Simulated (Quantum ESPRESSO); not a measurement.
# The states of the two spins in FeBO3, part 2 of 2

Wanted: the exchange-split electronic structure of FeBO3.

Quantum ESPRESSO 7.5; PBEsol with U = 4.5 eV on Fe d (ortho-atomic projectors); plane waves with GBRV 1.5 PBEsol potentials, no spin-orbit coupling.

So far: The starting structure; The magnetic state.

## Step 3: Post-processing

Level of this step: PBEsol with U = 4.5 eV on Fe d (ortho-atomic projectors); plane waves with GBRV 1.5 PBEsol potentials, no spin-orbit coupling, projections on orthogonalised atomic orbitals (Quantum ESPRESSO).

projwfc.in reads:

```
&PROJWFC
  prefix = 'pwscf'
  outdir = './tmp'
  filpdos = 'pdos'
  ngauss = 0
  degauss = 0.01
  DeltaE = 0.05
  Emin = 0.39
  Emax = 14.39
/
```

Started as:

```
$ OMP_NUM_THREADS=1 mpirun -n 4 projwfc.x -nk 4 -in projwfc.in > projwfc.out
```

The program printed:

```text
[banner, memory and clock lines left out]
Program PROJWFC v.7.5 starts

     [... lines left out ...]
     IMPORTANT: XC functional enforced from input :
     Exchange-correlation= PBESOL
                           (   1   4  10   8   0   0   0)
     Any further DFT definition will be discarded
     Please, verify this is what you really want

     G-vector sticks info

     Check: negative core charge=   -0.000027

     Gaussian broadening (read from input): ngauss,degauss=   0    0.010000

     Calling projwave ....

  Problem Sizes
  natomwfc =           58
  nbnd     =           54
  nkstot   =           80
  npwx     =         2617
  nkb      =          130

     Atomic states used for projection
     (read from pseudopotential files):

     state #   1: atom   1 (Fe1), wfc  1 (l=0 m= 1)
     state #   2: atom   1 (Fe1), wfc  2 (l=1 m= 1)
     state #   3: atom   1 (Fe1), wfc  2 (l=1 m= 2)
     state #   4: atom   1 (Fe1), wfc  2 (l=1 m= 3)
     state #   5: atom   1 (Fe1), wfc  3 (l=2 m= 1)
     state #   6: atom   1 (Fe1), wfc  3 (l=2 m= 2)
     state #   7: atom   1 (Fe1), wfc  3 (l=2 m= 3)
     state #   8: atom   1 (Fe1), wfc  3 (l=2 m= 4)
     state #   9: atom   1 (Fe1), wfc  3 (l=2 m= 5)
     state #  10: atom   1 (Fe1), wfc  4 (l=0 m= 1)
     state #  11: atom   1 (Fe1), wfc  5 (l=1 m= 1)
     state #  12: atom   1 (Fe1), wfc  5 (l=1 m= 2)
     state #  13: atom   1 (Fe1), wfc  5 (l=1 m= 3)
     state #  14: atom   2 (Fe2), wfc  1 (l=0 m= 1)
     state #  15: atom   2 (Fe2), wfc  2 (l=1 m= 1)
     state #  16: atom   2 (Fe2), wfc  2 (l=1 m= 2)
     state #  17: atom   2 (Fe2), wfc  2 (l=1 m= 3)
     state #  18: atom   2 (Fe2), wfc  3 (l=2 m= 1)
     state #  19: atom   2 (Fe2), wfc  3 (l=2 m= 2)
     state #  20: atom   2 (Fe2), wfc  3 (l=2 m= 3)
     state #  21: atom   2 (Fe2), wfc  3 (l=2 m= 4)
     state #  22: atom   2 (Fe2), wfc  3 (l=2 m= 5)
     state #  23: atom   2 (Fe2), wfc  4 (l=0 m= 1)
     state #  24: atom   2 (Fe2), wfc  5 (l=1 m= 1)
     state #  25: atom   2 (Fe2), wfc  5 (l=1 m= 2)
     state #  26: atom   2 (Fe2), wfc  5 (l=1 m= 3)
     state #  27: atom   3 (B  ), wfc  1 (l=0 m= 1)
     state #  28: atom   3 (B  ), wfc  2 (l=1 m= 1)
     state #  29: atom   3 (B  ), wfc  2 (l=1 m= 2)
     state #  30: atom   3 (B  ), wfc  2 (l=1 m= 3)
     state #  31: atom   4 (B  ), wfc  1 (l=0 m= 1)
     state #  32: atom   4 (B  ), wfc  2 (l=1 m= 1)
     state #  33: atom   4 (B  ), wfc  2 (l=1 m= 2)
     state #  34: atom   4 (B  ), wfc  2 (l=1 m= 3)
     state #  35: atom   5 (O  ), wfc  1 (l=0 m= 1)
     state #  36: atom   5 (O  ), wfc  2 (l=1 m= 1)
     state #  37: atom   5 (O  ), wfc  2 (l=1 m= 2)
     state #  38: atom   5 (O  ), wfc  2 (l=1 m= 3)
     state #  39: atom   6 (O  ), wfc  1 (l=0 m= 1)
     state #  40: atom   6 (O  ), wfc  2 (l=1 m= 1)
     state #  41: atom   6 (O  ), wfc  2 (l=1 m= 2)
     state #  42: atom   6 (O  ), wfc  2 (l=1 m= 3)
     state #  43: atom   7 (O  ), wfc  1 (l=0 m= 1)
     state #  44: atom   7 (O  ), wfc  2 (l=1 m= 1)
     state #  45: atom   7 (O  ), wfc  2 (l=1 m= 2)
     state #  46: atom   7 (O  ), wfc  2 (l=1 m= 3)
     state #  47: atom   8 (O  ), wfc  1 (l=0 m= 1)
     state #  48: atom   8 (O  ), wfc  2 (l=1 m= 1)
     state #  49: atom   8 (O  ), wfc  2 (l=1 m= 2)
     state #  50: atom   8 (O  ), wfc  2 (l=1 m= 3)
     state #  51: atom   9 (O  ), wfc  1 (l=0 m= 1)
     state #  52: atom   9 (O  ), wfc  2 (l=1 m= 1)
     state #  53: atom   9 (O  ), wfc  2 (l=1 m= 2)
     state #  54: atom   9 (O  ), wfc  2 (l=1 m= 3)
     state #  55: atom  10 (O  ), wfc  1 (l=0 m= 1)
     state #  56: atom  10 (O  ), wfc  2 (l=1 m= 1)
     state #  57: atom  10 (O  ), wfc  2 (l=1 m= 2)
     state #  58: atom  10 (O  ), wfc  2 (l=1 m= 3)

 [... projections of the bands left out ...]

Lowdin Charges:

     Atom #   1: total charge =  15.1768, s =  2.4490, p =  7.0769, d =  5.6509,
                 spin up      =   9.7611, s =  1.2356,
                 spin up      =   9.7611, p =  3.5480, pz=  1.1948, px=  1.1766, py=  1.1766,
                 spin up      =   9.7611, d =  4.9775, dz2=  0.9974, dxz=  0.9947, dyz=  0.9947, dx2-y2=  0.9953, dxy=  0.9953,
                 spin down    =   5.4157, s =  1.2134,
                 spin down    =   5.4157, p =  3.5289, pz=  1.1886, px=  1.1701, py=  1.1701,
                 spin down    =   5.4157, d =  0.6734, dz2=  0.0827, dxz=  0.1799, dyz=  0.1799, dx2-y2=  0.1155, dxy=  0.1155,
                 polarization =   4.3454, s =  0.0222, p =  0.0192, d =  4.3040,
     Atom #   2: total charge =  15.1768, s =  2.4490, p =  7.0769, d =  5.6509,
                 spin up      =   5.4157, s =  1.2134,
                 spin up      =   5.4157, p =  3.5289, pz=  1.1886, px=  1.1701, py=  1.1701,
                 spin up      =   5.4157, d =  0.6734, dz2=  0.0827, dxz=  0.1799, dyz=  0.1799, dx2-y2=  0.1155, dxy=  0.1155,
                 spin down    =   9.7611, s =  1.2356,
                 spin down    =   9.7611, p =  3.5480, pz=  1.1948, px=  1.1766, py=  1.1766,
                 spin down    =   9.7611, d =  4.9775, dz2=  0.9974, dxz=  0.9947, dyz=  0.9947, dx2-y2=  0.9953, dxy=  0.9953,
                 polarization =  -4.3454, s = -0.0222, p = -0.0192, d = -4.3041,
     Atom #   3: total charge =   2.4118, s =  0.5784, p =  1.8334, d =  0.0000,
                 spin up      =   1.2059, s =  0.2892,
                 spin up      =   1.2059, p =  0.9167, pz=  0.2617, px=  0.3275, py=  0.3275,
                 spin up      =   1.2059, d =  0.0000, dz2=  0.0000, dxz=  0.0000, dyz=  0.0000, dx2-y2=  0.0000, dxy=  0.0000,
                 spin down    =   1.2059, s =  0.2892,
                 spin down    =   1.2059, p =  0.9167, pz=  0.2617, px=  0.3275, py=  0.3275,
                 spin down    =   1.2059, d =  0.0000, dz2=  0.0000, dxz=  0.0000, dyz=  0.0000, dx2-y2=  0.0000, dxy=  0.0000,
                 polarization =   0.0000, s =  0.0000, p =  0.0000, d =  0.0000,
     Atom #   4: total charge =   2.4118, s =  0.5784, p =  1.8334, d =  0.0000,
                 spin up      =   1.2059, s =  0.2892,
                 spin up      =   1.2059, p =  0.9167, pz=  0.2617, px=  0.3275, py=  0.3275,
                 spin up      =   1.2059, d =  0.0000, dz2=  0.0000, dxz=  0.0000, dyz=  0.0000, dx2-y2=  0.0000, dxy=  0.0000,
                 spin down    =   1.2059, s =  0.2892,
                 spin down    =   1.2059, p =  0.9167, pz=  0.2617, px=  0.3275, py=  0.3275,
                 spin down    =   1.2059, d =  0.0000, dz2=  0.0000, dxz=  0.0000, dyz=  0.0000, dx2-y2=  0.0000, dxy=  0.0000,
                 polarization =   0.0000, s =  0.0000, p =  0.0000, d =  0.0000,
     Atom #   5: total charge =   6.4261, s =  1.5592, p =  4.8669, d =  0.0000,
                 spin up      =   3.2131, s =  0.7796,
                 spin up      =   3.2131, p =  2.4335, pz=  0.8194, px=  0.7738, py=  0.8403,
                 spin up      =   3.2131, d =  0.0000, dz2=  0.0000, dxz=  0.0000, dyz=  0.0000, dx2-y2=  0.0000, dxy=  0.0000,
                 spin down    =   3.2131, s =  0.7796,
                 spin down    =   3.2131, p =  2.4334, pz=  0.8194, px=  0.7738, py=  0.8403,
                 spin down    =   3.2131, d =  0.0000, dz2=  0.0000, dxz=  0.0000, dyz=  0.0000, dx2-y2=  0.0000, dxy=  0.0000,
                 polarization =   0.0000, s = -0.0000, p =  0.0000, d =  0.0000,
     Atom #   6: total charge =   6.4261, s =  1.5592, p =  4.8669, d =  0.0000,
                 spin up      =   3.2131, s =  0.7796,
                 spin up      =   3.2131, p =  2.4335, pz=  0.8194, px=  0.8334, py=  0.7807,
                 spin up      =   3.2131, d =  0.0000, dz2=  0.0000, dxz=  0.0000, dyz=  0.0000, dx2-y2=  0.0000, dxy=  0.0000,
                 spin down    =   3.2131, s =  0.7796,
                 spin down    =   3.2131, p =  2.4334, pz=  0.8194, px=  0.8139, py=  0.8001,
                 spin down    =   3.2131, d =  0.0000, dz2=  0.0000, dxz=  0.0000, dyz=  0.0000, dx2-y2=  0.0000, dxy=  0.0000,
                 polarization =   0.0000, s = -0.0000, p =  0.0000, d =  0.0000,
     Atom #   7: total charge =   6.4261, s =  1.5592, p =  4.8669, d =  0.0000,
                 spin up      =   3.2131, s =  0.7796,
                 spin up      =   3.2131, p =  2.4335, pz=  0.8194, px=  0.8139, py=  0.8001,
                 spin up      =   3.2131, d =  0.0000, dz2=  0.0000, dxz=  0.0000, dyz=  0.0000, dx2-y2=  0.0000, dxy=  0.0000,
                 spin down    =   3.2131, s =  0.7796,
                 spin down    =   3.2131, p =  2.4334, pz=  0.8194, px=  0.8334, py=  0.7807,
                 spin down    =   3.2131, d =  0.0000, dz2=  0.0000, dxz=  0.0000, dyz=  0.0000, dx2-y2=  0.0000, dxy=  0.0000,
                 polarization =   0.0000, s = -0.0000, p =  0.0000, d =  0.0000,
     Atom #   8: total charge =   6.4261, s =  1.5592, p =  4.8669, d =  0.0000,
                 spin up      =   3.2131, s =  0.7796,
                 spin up      =   3.2131, p =  2.4335, pz=  0.8194, px=  0.7738, py=  0.8403,
                 spin up      =   3.2131, d =  0.0000, dz2=  0.0000, dxz=  0.0000, dyz=  0.0000, dx2-y2=  0.0000, dxy=  0.0000,
                 spin down    =   3.2131, s =  0.7796,
                 spin down    =   3.2131, p =  2.4334, pz=  0.8194, px=  0.7738, py=  0.8403,
                 spin down    =   3.2131, d =  0.0000, dz2=  0.0000, dxz=  0.0000, dyz=  0.0000, dx2-y2=  0.0000, dxy=  0.0000,
                 polarization =   0.0000, s = -0.0000, p =  0.0000, d =  0.0000,
     Atom #   9: total charge =   6.4261, s =  1.5592, p =  4.8669, d =  0.0000,
                 spin up      =   3.2131, s =  0.7796,
                 spin up      =   3.2131, p =  2.4335, pz=  0.8194, px=  0.8334, py=  0.7807,
                 spin up      =   3.2131, d =  0.0000, dz2=  0.0000, dxz=  0.0000, dyz=  0.0000, dx2-y2=  0.0000, dxy=  0.0000,
                 spin down    =   3.2131, s =  0.7796,
                 spin down    =   3.2131, p =  2.4334, pz=  0.8194, px=  0.8139, py=  0.8001,
                 spin down    =   3.2131, d =  0.0000, dz2=  0.0000, dxz=  0.0000, dyz=  0.0000, dx2-y2=  0.0000, dxy=  0.0000,
                 polarization =   0.0000, s = -0.0000, p =  0.0000, d =  0.0000,
     Atom #  10: total charge =   6.4261, s =  1.5592, p =  4.8669, d =  0.0000,
                 spin up      =   3.2131, s =  0.7796,
                 spin up      =   3.2131, p =  2.4335, pz=  0.8194, px=  0.8139, py=  0.8001,
                 spin up      =   3.2131, d =  0.0000, dz2=  0.0000, dxz=  0.0000, dyz=  0.0000, dx2-y2=  0.0000, dxy=  0.0000,
                 spin down    =   3.2131, s =  0.7796,
                 spin down    =   3.2131, p =  2.4334, pz=  0.8194, px=  0.8334, py=  0.7807,
                 spin down    =   3.2131, d =  0.0000, dz2=  0.0000, dxz=  0.0000, dyz=  0.0000, dx2-y2=  0.0000, dxy=  0.0000,
                 polarization =   0.0000, s = -0.0000, p =  0.0000, d =  0.0000,
     Spilling Parameter:   0.0036
```

Wall time 3.3 s (4 MPI ranks of Intel Xeon Platinum 8488C (Sapphire Rapids), shared host); peak memory 0.41 GiB.

The density of states has structure finer than the step of the table below, so its rows give means over 0.5 eV, whole bins alone (the curve runs from -9.00 to 5.05 eV). Peaks (eV: height): up -8.15: 6.27, -1.95: 5.18, 1.40: 9.77, 2.20: 6.92; down -8.15: 6.27, -1.95: 5.18, 1.40: 9.77, 2.20: 6.92; Fe1 d up -8.15: 4.92; Fe1 d down 1.40: 8.87, 2.20: 5.16; Fe2 d up 1.40: 8.87, 2.20: 5.16.

Gaussian broadening of 0.136 eV on the SCF mesh. Density of states against energy, zero at the Fermi level; means over each step; 7 of 10 lines; values in states/eV/cell:

| energy (eV) | up | down | Fe1 d up | Fe1 d down | Fe2 d up | Fe2 d down | B3 p up |
| --- | --- | --- | --- | --- | --- | --- | --- |
| -8.5 | 3.84 | 3.84 | 2.59 | 0.0146 | 0.0146 | 2.59 | 0.0716 |
| -8.0 | 3.80 | 3.80 | 2.70 | 0.0176 | 0.0176 | 2.70 | 0.0371 |
| -7.5 | 2.08 | 2.08 | 0.363 | 0.0226 | 0.0226 | 0.363 | 0.0504 |
| -7.0 | 2.68 | 2.68 | 0.359 | 0.0478 | 0.0478 | 0.359 | 0.0991 |
| -6.5 | 3.18 | 3.18 | 0.446 | 0.0719 | 0.0719 | 0.446 | 0.165 |
| -6.0 | 2.93 | 2.93 | 0.377 | 0.0612 | 0.0612 | 0.377 | 0.156 |
| -5.5 | 2.77 | 2.77 | 0.311 | 0.0932 | 0.0932 | 0.311 | 0.146 |
| -5.0 | 1.66 | 1.67 | 0.101 | 0.0984 | 0.0984 | 0.101 | 0.0732 |
| -4.5 | 1.95 | 1.95 | 0.0498 | 0.163 | 0.163 | 0.0498 | 0.0516 |
| -4.0 | 2.41 | 2.41 | 0.0681 | 0.148 | 0.148 | 0.0682 | 0.0358 |
| -3.5 | 2.92 | 2.92 | 0.0901 | 0.0886 | 0.0886 | 0.0901 | 0.0347 |
| -3.0 | 3.04 | 3.04 | 0.107 | 0.115 | 0.115 | 0.107 | 0.0364 |
| -2.5 | 2.81 | 2.81 | 0.131 | 0.103 | 0.103 | 0.131 | 0.0302 |
| -2.0 | 4.37 | 4.37 | 0.275 | 0.175 | 0.175 | 0.275 | 0.0295 |
| -1.5 | 2.53 | 2.53 | 0.176 | 0.0785 | 0.0785 | 0.176 | 0.00744 |
| -1.0 | 0.0679 | 0.0679 | 0.00513 | 9.9e-4 | 9.9e-4 | 0.00513 | 8.8e-5 |
| -0.5 | 0 | 0 | 0 | 0 | 0 | 0 | 0 |
| 0.0 | 0 | 0 | 0 | 0 | 0 | 0 | 0 |
| 0.5 | 0 | 0 | 0 | 0 | 0 | 0 | 0 |
| 1.0 | 0.560 | 0.560 | 8.6e-4 | 0.513 | 0.512 | 8.6e-4 | 0.00282 |
| 1.5 | 5.43 | 5.43 | 0.00962 | 4.92 | 4.92 | 0.00962 | 0.0209 |
| 2.0 | 2.38 | 2.38 | 0.00511 | 1.77 | 1.77 | 0.00511 | 0.0325 |
| 2.5 | 1.63 | 1.63 | 0.00350 | 1.22 | 1.22 | 0.00350 | 0.0147 |
| 3.0 | 1.2e-5 | 1.2e-5 | 0 | 0 | 0 | 0 | 0 |
| 3.5 | 0 | 0 | 0 | 0 | 0 | 0 | 0 |
| 4.0 | 0 | 0 | 0 | 0 | 0 | 0 | 0 |
| 4.5 | 0.00881 | 0.00881 | 0 | 2.5e-5 | 2.5e-5 | 0 | 5.9e-4 |

## Step 4: Outcome

| Item | Value |
| --- | --- |
| state | antiferromagnetic |
| largest moment in a sphere | 4.01 μB |

What this shows: Distinct peaks of the density of states (up) stand at -8.15, -5.55, -1.95, 1.40 and 2.20 eV; the one at 1.40 eV is strongest. These are Kohn–Sham states without spin–orbit coupling, on the mesh of the self-consistent run. The moments are opposed on like sites, so the totals of the two spins are equal and the projections on single atoms show the splitting.

[Logs and program files are shortened in this print: banners, set-up blocks, solver, clock and traceback lines can be left out without a mark of their own.]

[Logs are printed without paths, hosts, clocks, repeated set-up lines and the standing remarks that a program may print on its own settings, such as how far it seeks lower states.]

[Hosts, paths, dates, database ids (printed as entryN), source tags and the programs' standing remarks are cut or masked in the printed files.]

[Where a cell is said to come from a database of computed structures, the database is the Materials Project.]
